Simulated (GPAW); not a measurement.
Consider LiB (P6_3/mmc).

```
B Li
1.0
     4.00970    0.00000    0.00000
    -2.00485    3.47251    0.00000
     0.00000    0.00000    3.09538
B Li
2 2
Direct
  0.00000 0.00000 0.75000
  0.00000 0.00000 0.25000
  0.66667 0.33333 0.75000
  0.33333 0.66667 0.25000
```

Absorber: atom 3, with 3 B at 2.32 Å (trigonal planar, site symmetry -6m2). Method: GPAW, LDA, excited-electron core hole (neutral cell), 12-atom cell with 5.1 Å between holes, 6×6×6 k points, dipole transitions, Gaussian full width 0.9 eV up to 4 eV, rising linearly to 3.5 eV at 25 eV.

Question: Where do the maxima of the Li K edge fall?

Main maxima up to 24 eV above the zero (height): 3.7 eV (2.59), 10.9 eV (1.67) and 20.1 eV (0.65). A K edge sees empty p states on the absorber. The total-energy difference is 57.05 eV. One term is added: -3.34 eV, since the hole is spin-paired here and a spin-polarised one costs that much less in the free atom (computed apart). The photon energy is then 53.70 eV. The tabulated edge of the element is 54.7 eV. The functional leaves an error in such absolute values: in the free atom LDA prices this hole 1.0 eV below PBE (computed apart), and PBE is itself good to a few eV.

The Li K spectrum (energy from the lowest empty level; intensity scaled to a mean of 1 over the first 20 eV; polarised curves are means over the symmetry-equivalent atoms):

| E (eV) | isotropic | ε ⊥ c | ε ∥ c |
| --- | --- | --- | --- |
| -2.0 | 0.00 | 0.00 | 0.00 |
| -1.0 | 0.00 | 0.00 | 0.01 |
| 0.0 | 0.26 | 0.13 | 0.53 |
| 1.0 | 0.47 | 0.32 | 0.77 |
| 2.0 | 0.98 | 0.70 | 1.55 |
| 3.0 | 1.60 | 1.77 | 1.27 |
| 4.0 | 2.39 | 2.46 | 2.26 |
| 5.0 | 1.10 | 1.04 | 1.23 |
| 6.0 | 0.96 | 1.06 | 0.77 |
| 7.0 | 0.93 | 1.05 | 0.70 |
| 8.0 | 1.31 | 1.17 | 1.58 |
| 9.0 | 1.49 | 1.00 | 2.47 |
| 10.0 | 1.52 | 1.38 | 1.81 |
| 11.0 | 1.67 | 1.99 | 1.03 |
| 12.0 | 1.30 | 1.66 | 0.58 |
| 13.0 | 0.84 | 1.06 | 0.40 |
| 14.0 | 0.59 | 0.73 | 0.31 |
| 15.0 | 0.44 | 0.56 | 0.20 |
| 16.0 | 0.34 | 0.41 | 0.19 |
| 17.0 | 0.37 | 0.36 | 0.38 |
| 18.0 | 0.50 | 0.44 | 0.63 |
| 19.0 | 0.61 | 0.54 | 0.75 |
| 20.0 | 0.65 | 0.59 | 0.77 |
| 21.0 | 0.63 | 0.55 | 0.78 |
| 22.0 | 0.57 | 0.47 | 0.78 |
| 23.0 | 0.55 | 0.43 | 0.77 |
| 24.0 | 0.55 | 0.45 | 0.75 |
| 25.0 | 0.57 | 0.50 | 0.72 |
| 26.0 | 0.57 | 0.53 | 0.66 |
| 27.0 | 0.57 | 0.55 | 0.60 |
| 28.0 | 0.56 | 0.56 | 0.56 |
| 29.0 | 0.54 | 0.54 | 0.54 |
| 30.0 | 0.51 | 0.51 | 0.50 |

The holes are only 5.1 Å apart, so the shape is probably not converged with cell size; no larger cell was run here. Lifetime broadening is put in by hand, and intensities beyond about 20 eV depend on it and on the partial waves; weight that the partial waves miss at high energy is lost. The structure is a computed Materials Project entry and may be a hypothetical form.

Run times and hardware (GPAW, LDA, LiB, cutoff 500 eV), all on 4 MPI ranks of Intel Xeon 6975P-C (Granite Rapids), shared host:

| run | atoms | k-mesh | spectrum's k-mesh | empty bands | core hole | wall time |
| --- | --- | --- | --- | --- | --- | --- |
| SCF | 4 | 7×7×8 | – | – | – | 6.7 s |
| core-level spectrum | 12 | 5×5×5 | 6×6×6 | 80 | XCH | 76 s |

[Banner, clock and machine lines of the logs are left out without a mark of their own.]

[Logs are printed without paths, hosts, clocks, repeated set-up lines and the standing remarks that a program may print on its own settings, such as how far it seeks lower states.]

[Hosts, paths, dates, database ids (printed as entryN), source tags and the programs' standing remarks are cut or masked in the printed files.]

[Lists of maxima count a maximum above −3 eV only where it reaches 4 % of the highest in the window and stands out from its surroundings by 2 % of it (1.5 % where it reaches 55 %); shoulders and weaker maxima are passed over, and of the rest the first, up to two pre-edge ones and the few strongest are named.]
